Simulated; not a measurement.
# Ga2O3 (R-3c): O_i (4-fold void), q = −2, part 2 of 2

Wanted: the geometry of O_i (4-fold void) at charge −2 in Ga2O3 (R-3c), and the states that it brings. We take a cell of 80 host atoms with 1 O put in.

Plane-wave PAW DFT, PBEsol; relaxation and single points of a defect supercell at fixed charge in a uniform background.

So far: The structure; Relaxation, PBEsol.

## Step 3: Single point on the relaxed structure

Level of this step: plane-wave PAW DFT, PBEsol; single point of a charged defect supercell on the structure relaxed with PBEsol; PAW set soft_1.

Defect states can disperse in a cell of this size, so the energy is taken again at a 2×2×2 shifted mesh, on the relaxed structure. This run also reports how far each state near the gap is spread.

The sampling is now a 2×2×2 shifted mesh.

qm2.point/input.yaml reads:

```yaml
crystal:
  checkpoint: "../qm2.relax.run"
  host: checkpoint
total_charge: -2
basis:
  ecutwfc: 420
  xc_grid: 2
hamiltonian:
  xc: pbesol
  pseudopotentials: { kind: paw, paw: { folder: soft_1 }, xc_functional: pbe }
kpoints:
  mp_grid: { grid: [2, 2, 2], shift: [0.5, 0.5, 0.5] }
scf:
  occupations: { method: fermi_dirac, width: 0.01 }
  max_iter: 60
output:
  forces: true
  eigenvalues: true
  charged_corrections:
    epsilon: [4.48, 4.48, 4.34]
    static_epsilon: [13.08, 13.08, 18.82]
    defect_position: [0.043095, 0.488884, 0.447135]
  eigenstates: { localisation: true }
  populations: true
checkpoint:
  read: "../qm2.relax.run"
  write: "../qm2.point.run"
  compress: false
  write_wavefunctions: false
  write_every: 100000
```

Launch:

```bash
$ dft run input.yaml --threads 4 --pin off --max-ram 15073MiB --backend cpu --events-out ev --progress --plain --runs-dir out
```

Numbers of over 12 decimals in the logs are rounded to 6 here.

Output:

```text
[...]
crystal.checkpoint: the structure is that of <dir>, a `relax` run, at its step 11: its result, under pbesol at a charge of -2 e; 81 atoms read, 0 with a starting moment; crystal.structure_sha256 for this input is
[...]
Crystal: 81 atoms, lattice volume = 776.784 Å³
Basis set: ecut = 420 eV, 15215 PW (Γ), exchange–correlation on 144×144×144 points (8 copies of the dense FFT grid, shifted against one another)
Bands: 437, of which v1, the nominal top of the filled ones, is band 356 counted from 1 (355 counted from 0)
Symmetry: 1 space group operations
[...]
k-points: 4 of 8 (time reversal used)
[...]
SCF iter   7: F=-147267.301148 eV  HF=-147267.301148 eV  |F-HF|=6.69e-10  |Δ(HF+E_count)|=   1.37e-8  Δρ=1.78e-6  dr2=2.46e-8  ethr=1.40e-11  ⟨swp⟩=5.2  Hψ=6221  notcnv=0
SCF 1 converged in 7 iterations: F = -147267.301148 eV  dr2 = 2.46e-8
[...]
SCF converged after 7 iterations
Free energy (F): -147267.301148 eV
[...]
Internal energy: -147267.301148 eV  (E = F + TS)
E sigma→0 (E₀):  -147267.301148 eV
Fermi energy:    11.141374 eV
[...]
--- Forces (eV/Å), atoms counted from 1 ---
  atom   1  Ga    -0.00066834    -0.00261091    -0.00073629
  atom   2  Ga    -0.00587018     0.00223217     0.00571745
  [... 5 atoms left out ...]
  atom   8  O      0.00991131    -0.03179092     0.00421930
  [... 8 atoms left out ...]
  atom  17  O     -0.00519008    -0.04186773     0.00409179
  [... 6 atoms left out ...]
  atom  24  Ga    -0.00239452    -0.00828217    -0.00625834
  [... 1 atom left out ...]
  atom  26  O      0.03804639    -0.00480569    -0.02578020
  [... 6 atoms left out ...]
  atom  33  Ga    -0.00422653     0.01359217     0.00293956
  [... 7 atoms left out ...]
  atom  41  Ga    -0.00665400     0.02327211     0.01279220
  [... 18 atoms left out ...]
  atom  60  O     -0.03412486    -0.00937088     0.00619788
  [... 8 atoms left out ...]
  atom  69  O     -0.01602672     0.01660162     0.00770550
  [... 11 atoms left out ...]
  atom  81  O      0.02090785    -0.00927946    -0.01224396
  max |Σ_I F_I| component: 1.00e-5 eV/Å
[...]
F Makov-Payne    = n/a  (the rows are of the electrons' constant alone; dft place-levels tells what screens the charge)
[...]
--- Band table (eV) ---
[...]
[... further k-points left out ...]
--- Löwdin populations: 81 sites ---
  site symbol       q [e]
     0     Ga     11.9908
     1     Ga     12.0018
  [... 5 atoms left out ...]
     7      O      6.6547
  [... 8 atoms left out ...]
    16      O      6.6504
  [... 6 atoms left out ...]
    23     Ga     12.0130
  [... 1 atom left out ...]
    25      O      6.6450
  [... 6 atoms left out ...]
    32     Ga     11.9970
  [... 7 atoms left out ...]
    40     Ga     12.0063
  [... 18 atoms left out ...]
    59      O      6.6496
  [... 8 atoms left out ...]
    68      O      6.6475
  [... 11 atoms left out ...]
    80      O      6.6475
  spilling = 0.002573 (of n_electrons = 712.000000)
```

It took 2 min on 4 threads of Arm Neoverse V2, shared host; peak memory 5.8 GiB; 7.9 min of CPU time.

Under PBEsol at a 2×2×2 shifted mesh the largest force component on this structure is 0.04 eV/Å.

States next to the filling edge at the first k-point, on the run's own zero (eigenstates.tsv). The participation number counts the atoms that a state is spread over, of 81; bands count from 0.

| spin | band | energy (eV) | occupation | participation | largest share on | share |
| --- | --- | --- | --- | --- | --- | --- |
| both | 350 | 9.011 | 2.00 | 23.2 | O20 | 0.11 |
| both | 351 | 9.065 | 2.00 | 23.0 | O29 | 0.09 |
| both | 352 | 9.130 | 2.00 | 27.9 | O79 | 0.07 |
| both | 353 | 9.611 | 2.00 | 7.7 | O75 | 0.21 |
| both | 354 | 9.699 | 2.00 | 8.2 | O66 | 0.21 |
| both | 355 | 10.004 | 2.00 | 6.2 | O69 | 0.27 |
| both | 356 | 12.257 | 0.00 | 79.9 | Ga11 | 0.02 |
| both | 357 | 14.099 | 0.00 | 79.6 | Ga23 | 0.02 |
| both | 358 | 15.058 | 0.00 | 50.0 | Ga62 | 0.07 |
| both | 359 | 15.130 | 0.00 | 49.9 | Ga41 | 0.06 |
| both | 360 | 15.170 | 0.00 | 69.3 | Ga22 | 0.02 |

Under PBEsol at the first k-point of a 2×2×2 shifted mesh, the highest filled state is spread over 6 of 81 atoms, and the lowest empty one, 2.25 eV above it, is spread over 80 of 81 atoms.

Löwdin populations of the atoms near the centre, and their excess over far atoms of the same element, which can also hold differences between inequivalent host sites (the log counts sites from 0):

| atom | distance from the centre (Å) | electrons | excess |
| --- | --- | --- | --- |
| O81 | 0.97 | 6.647 | -0.009 |
| Ga41 | 1.65 | 12.006 | 0.008 |
| O8 | 1.86 | 6.655 | -0.002 |
| Ga33 | 1.94 | 11.997 | -0.002 |
| O26 | 2.12 | 6.645 | -0.011 |
| O17 | 2.39 | 6.650 | -0.006 |
| O60 | 2.45 | 6.650 | -0.007 |
| Ga24 | 2.49 | 12.013 | 0.014 |

From the caveats of place-levels on the PBEsol run of this state at a 2×2×2 shifted mesh, each cut to its opening words:

- charge −2: it parts from the run at its places by a charge that spreads by about 2 Å along one vector (1.4 Å or more is wide), by its potential at epsilon [4.48, 4.48, [...]
- charge −2: its alignment with the host at atomic sites is doubtful: the mean over the far sites moves by -0.0764 eV from their farther parts to their nearer, more than [...]
- charge −2: its displacements don't fall off away from the defect: farther atoms stand 0.056 Å off the host's places

## Step 4: Summary of results

* charge: −2
* total moment: none, the run has no spin polarisation
* energy gained in the first finished relaxation of this state as set up: 8.18 eV, from the start as set up
* largest displacement from the places given at the start: 1.17 Å
* neighbours of O81: Ga 1.95, Ga 1.97, Ga 1.98, Ga 2.07, O 2.26, O 2.29 Å
* highest filled state at the first k-point: spread over 6 of 81 atoms
* lowest empty state at the first k-point: 2.25 eV above it, spread over 80 of 81 atoms

**Reading.** At charge −2 the cell relaxes by 8.18 eV from its start (a figure that depends in part on that start) in its first finished relaxation; after the last one (PBEsol) atoms stand up to 1.17 Å from the places given at the start; at the first k-point the highest filled state is spread over 6 of 81 atoms and the lowest empty one lies 2.25 eV above it. place-levels (PBEsol) holds charge −2 at 0 μB (lowest) and 2 μB (2.39 eV over the lowest), and puts (−1/−2) at 1.89 eV (no change of the lowest state) above the valence top, with a gap of 2.70 eV. The energy fell by 8.178 eV from the randomly displaced start; against the sites as typed, O69 ends farthest off, by 1.17 Å, once the mean shift is taken out. O81 ends 0.97 Å from where it was put, so the defect's name tells the start alone. Against a neutral run at the same places, place-levels reads the difference in charge as wide (2.00 Å where it is widest against the cell, wide from 1.43 Å); the carrier so read can be that of either run. What this leaves open: PBEsol makes the gap too small and tends to spread out bound carriers.

[Logs are printed without paths, hosts, clocks, repeated set-up lines and the standing remarks that a program may print on its own settings, such as how far it seeks lower states.]

[Hosts, paths, dates, database ids (printed as entryN), source tags and the programs' standing remarks are cut or masked in the printed files.]

[A defect's name tells the site on which it was built; relaxed atoms can leave that site.]

[For some hosts the program warned that the k-mesh of the response run may be too coarse for force constants and the static dielectric constant; such warnings are not shown here.]
